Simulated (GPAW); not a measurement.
# Local fields in the dielectric function of BaO (Fm-3m), part 2 of 2

Aim: the dielectric function of BaO (Fm-3m), with and without local fields.

GPAW 26.7.0; PBE and many-body steps on it, plane waves.

So far. Step 4 (ALDA response): The static value is 4.20. Step 5 (RPA response, local-field cutoff (10×10×10 mesh, 55 …): The static value is 4.47.

The database entry behind the starting cell differs from later determinations by our own check (about 0.7 % short), so it need not match the best structure at ambient conditions.

**6. RPA response, fewer bands (10×10×10 mesh, 13 bands, screening to 50 eV, broadening 0.2 eV)**

Level of this step: linear response, RPA, on PBE, plane waves, PAW (GPAW).

File run.py:

```python
import json
import numpy as np
from gpaw.mpi import world
from gpaw.response.df import DielectricFunction

df = DielectricFunction('full.gpw',
    ecut=50,
    nbands=13,
    eta=0.2,
    frequencies={'type': 'nonlinear', 'domega0': 0.05, 'omega2': 10.0},
    intraband=False,
    txt='df.txt')
res = {'optical': {}, 'eels': []}
for d in 'x':
    y0, y = df.get_dielectric_function(direction=d, xc='RPA', filename=None)
    res['optical'][d] = [y0.real, y0.imag, y.real, y.imag]
res['w'] = df.get_frequencies()
for q_c in []:
    res['eels'].append(df.get_eels_spectrum(q_c=q_c, xc='RPA', filename=None))

if world.rank == 0:
    with open('result.json', 'w') as f:
        json.dump(res, f, default=lambda x: x.tolist())
```

Command:

```
> mpirun -n 4 gpaw python run.py
```

Numbers of over 12 decimals in the logs are rounded to 6 here.

The program printed:

```text
Using integrator: PointIntegrator
NonLinearFrequencyDescriptor(from 0.000 to 36.620 eV, 292 points)
Nonperiodic BCs:  [False False False]
Using integrator: PointIntegrator
NonLinearFrequencyDescriptor(from 0.000 to 36.620 eV, 292 points)
Nonperiodic BCs:  [False False False]

Calculating chi0 body with:
    Ground state adapter containing:
    Number of spins: 1
    Number of kpoints: 1000
    Number of irreducible kpoints: 47
    Number of completely occupied states: 8
    Number of partially occupied states: 8
    Occupied states memory: 1.6875 M / cpu

[...]
Ground state adapter containing:
    Number of spins: 1
    Number of kpoints: 1000
    Number of irreducible kpoints: 47
    Number of completely occupied states: 8
    Number of partially occupied states: 8
    Occupied states memory: 1.6875 M / cpu

    Linear response parametrization:
    Number of frequency points: 292
    Planewave cutoff: 50.0
    Number of bands: 13
    Number of planewaves: 27
    Broadening (eta): 0.2
Integrating chi0 head and wings.

Symmetries of q_c:
    Direct symmetries (Uq -> q): 48
    Indirect symmetries (TUq -> q): 0
In total 48 allowed symmetries.

  [... matrices ...]
47 groups of equivalent kpoints. 95.3% reduction.

Integral kind: spectral function wings
```

It took 3.6 s on 4 MPI ranks of Arm Neoverse V2, shared host; peak memory 0.53 GiB; 14 s of CPU time.

Numbers from this step:

```
ε at zero frequency           : 3.761
the same without local fields : 3.998
```

**7. RPA response, scissors (10×10×10 mesh, 55 bands, screening to 50 eV, broadening 0.2 eV)**

run.py: that of step 6 with these lines changed.

```diff
@@ -7,3 +7,3 @@
     ecut=50,
-    nbands=13,
+    nbands=55,
     eta=0.2,
@@ -11,2 +11,3 @@
     intraband=False,
+    eshift=0.5,
     txt='df.txt')
```

Command:

```
> mpirun -n 4 gpaw python run.py
```

The program printed:

```text
Using integrator: PointIntegrator
NonLinearFrequencyDescriptor(from 0.000 to 85.992 eV, 378 points)
Nonperiodic BCs:  [False False False]
Using integrator: PointIntegrator
NonLinearFrequencyDescriptor(from 0.000 to 85.992 eV, 378 points)
Nonperiodic BCs:  [False False False]

Calculating chi0 body with:
    Ground state adapter containing:
    Number of spins: 1
    Number of kpoints: 1000
    Number of irreducible kpoints: 47
    Number of completely occupied states: 8
    Number of partially occupied states: 8
    Occupied states memory: 1.6875 M / cpu

[...]
Ground state adapter containing:
    Number of spins: 1
    Number of kpoints: 1000
    Number of irreducible kpoints: 47
    Number of completely occupied states: 8
    Number of partially occupied states: 8
    Occupied states memory: 1.6875 M / cpu

    Linear response parametrization:
    Number of frequency points: 378
    Planewave cutoff: 50.0
    Number of bands: 55
    Number of planewaves: 27
    Broadening (eta): 0.2
Integrating chi0 head and wings.

Symmetries of q_c:
    Direct symmetries (Uq -> q): 48
    Indirect symmetries (TUq -> q): 0
In total 48 allowed symmetries.

  [... matrices ...]
47 groups of equivalent kpoints. 95.3% reduction.

Integral kind: spectral function wings
```

Elapsed: 5.7 s, on 4 MPI ranks; peak memory 1.1 GiB.

Numbers from this step:

```yaml
eps_at_zero_frequency: 3.885
the_same_without_local_fields: 4.254
```

The static value is 3.88.

RPA, broadening 0.2 eV. The ε₂ by photon energy; read off at these points:

| photon energy (eV) | xx, no local fields | xx, local fields |
| --- | --- | --- |
| 0.0 | 0 | 0 |
| 1.0 | 0.0293 | 0.0267 |
| 2.0 | 0.0929 | 0.0851 |
| 3.0 | 0.743 | 0.679 |
| 4.0 | 0.951 | 0.859 |
| 5.0 | 1.71 | 1.56 |
| 6.0 | 2.63 | 2.46 |
| 7.0 | 4.58 | 4.35 |
| 8.0 | 5.71 | 5.30 |
| 8.2 | 5.73 | 5.35 |
| 8.4 | 5.71 | 5.36 |
| 9.0 | 4.06 | 3.70 |
| 10.0 | 3.21 | 2.97 |
| 11.0 | 1.43 | 1.36 |
| 12.0 | 0.793 | 0.700 |
| 13.0 | 1.47 | 1.3 |
| 14.0 | 2.09 | 1.30 |
| 15.0 | 2.62 | 1.15 |
| 15.8 | 3.18 | 1.57 |
| 16.0 | 2.88 | 1.62 |
| 17.0 | 2.50 | 1.31 |
| 18.0 | 2.51 | 1.28 |
| 19.0 | 2.94 | 1.34 |
| 20.0 | 1.98 | 1.53 |
| 21.0 | 2.19 | 1.34 |
| 22.0 | 1.04 | 2.41 |
| 22.4 | 0.885 | 2.59 |
| 23.0 | 0.746 | 2.02 |
| 24.0 | 0.714 | 1.21 |
| 25.0 | 0.440 | 0.789 |
| 26.0 | 0.384 | 0.646 |
| 27.0 | 0.261 | 0.563 |
| 28.0 | 0.257 | 0.470 |
| 29.0 | 0.241 | 0.370 |
| 30.0 | 0.205 | 0.368 |
| 31.0 | 0.190 | 0.305 |
| 32.0 | 0.226 | 0.385 |
| 33.0 | 0.193 | 0.305 |
| 34.0 | 0.205 | 0.287 |
| 35.0 | 0.198 | 0.285 |
| 36.0 | 0.190 | 0.298 |
| 37.0 | 0.148 | 0.205 |
| 38.0 | 0.111 | 0.168 |
| 39.0 | 0.0818 | 0.113 |

**8. RPA response, no empty band (10×10×10 mesh, 8 bands, screening to 30 eV, broadening 0.2 eV)**

run.py: that of step 7 with these lines changed.

```diff
@@ -6,4 +6,4 @@
 df = DielectricFunction('full.gpw',
-    ecut=50,
-    nbands=55,
+    ecut=30,
+    nbands=8,
     eta=0.2,
@@ -11,3 +11,2 @@
     intraband=False,
-    eshift=0.5,
     txt='df.txt')
```

Command:

```
> mpirun -n 4 gpaw python run.py
```

The program printed:

```text
Using integrator: PointIntegrator
NonLinearFrequencyDescriptor(from 0.000 to 25.921 eV, 251 points)
Nonperiodic BCs:  [False False False]
Using integrator: PointIntegrator
NonLinearFrequencyDescriptor(from 0.000 to 25.921 eV, 251 points)
Nonperiodic BCs:  [False False False]

Calculating chi0 body with:
    Ground state adapter containing:
    Number of spins: 1
    Number of kpoints: 1000
    Number of irreducible kpoints: 47
    Number of completely occupied states: 8
    Number of partially occupied states: 8
    Occupied states memory: 1.6875 M / cpu

[...]
Ground state adapter containing:
    Number of spins: 1
    Number of kpoints: 1000
    Number of irreducible kpoints: 47
    Number of completely occupied states: 8
    Number of partially occupied states: 8
    Occupied states memory: 1.6875 M / cpu

    Linear response parametrization:
    Number of frequency points: 251
    Planewave cutoff: 30.0
    Number of bands: 8
    Number of planewaves: 15
    Broadening (eta): 0.2
Integrating chi0 head and wings.

Symmetries of q_c:
    Direct symmetries (Uq -> q): 48
    Indirect symmetries (TUq -> q): 0
In total 48 allowed symmetries.

  [... matrices ...]
47 groups of equivalent kpoints. 95.3% reduction.

Integral kind: spectral function wings
```

Wall time 3.3 s (4 MPI ranks); peak memory 0.53 GiB.

This step gave:

```yaml
eps_at_zero_frequency: 1
the_same_without_local_fields: 1
```

The run ended normally, though the input holds a fault or crude settings.

The fault put into this input: no empty band.

**9. The runs together**

Times are wall times on 4 MPI ranks of Arm Neoverse V2, shared host, good to a factor of about two.

| run | ε(0) | without local fields | time |
| --- | --- | --- | --- |
| RPA response | 4.08 | 4.47 | 27 s |
| ALDA response | 4.20 | 4.47 | 8.5 s |
| RPA response, local-field cutoff (10×10×10 mesh, 55 bands, screening to 15 eV, broadening 0.2 eV) | 4.47 | 4.47 | 8.1 s |
| RPA response, fewer bands (10×10×10 mesh, 13 bands, screening to 50 eV, broadening 0.2 eV) | 3.76 | 4.00 | 3.6 s |
| RPA response, scissors (10×10×10 mesh, 55 bands, screening to 50 eV, broadening 0.2 eV) | 3.88 | 4.25 | 5.7 s |

**10. Summary of results**

```
RPA response                                                                                      : ε(0) 4.08
ALDA response                                                                                     : ε(0) 4.20
RPA response, local-field cutoff (10×10×10 mesh, 55 bands, screening to 15 eV, broadening 0.2 eV) : ε(0) 4.47
RPA response, fewer bands (10×10×10 mesh, 13 bands, screening to 50 eV, broadening 0.2 eV)        : ε(0) 3.76
RPA response, scissors (10×10×10 mesh, 55 bands, screening to 50 eV, broadening 0.2 eV)           : ε(0) 3.88
```

In the optical limit the electronic ε(0) is 4.08, against 4.47 without local fields. ALDA response: ε(0) = 4.20. RPA response, local-field cutoff (10×10×10 mesh, 55 bands, screening to 15 eV, broadening 0.2 eV): ε(0) = 4.47. RPA response, fewer bands (10×10×10 mesh, 13 bands, screening to 50 eV, broadening 0.2 eV): ε(0) = 3.76. RPA response, scissors (10×10×10 mesh, 55 bands, screening to 50 eV, broadening 0.2 eV): ε(0) = 3.88. ε(0) converges slowly with a Γ-centred mesh, and this one is not shown settled. Unless a shift is named, the levels are those of the density functional, and only a kernel with a long-range part can bind an exciton.

[Paths, hosts, dates, memory and timing lines, banners, echoed tables and standing remarks are left out of the program output.]

[Logs are printed without paths, hosts, clocks, repeated set-up lines and the standing remarks that a program may print on its own settings, such as how far it seeks lower states.]

[Runs of the session that timed out or met a known fault of the program may be left out.]

[Hosts, paths, dates, database ids (printed as entryN), source tags and the programs' standing remarks are cut or masked in the printed files.]
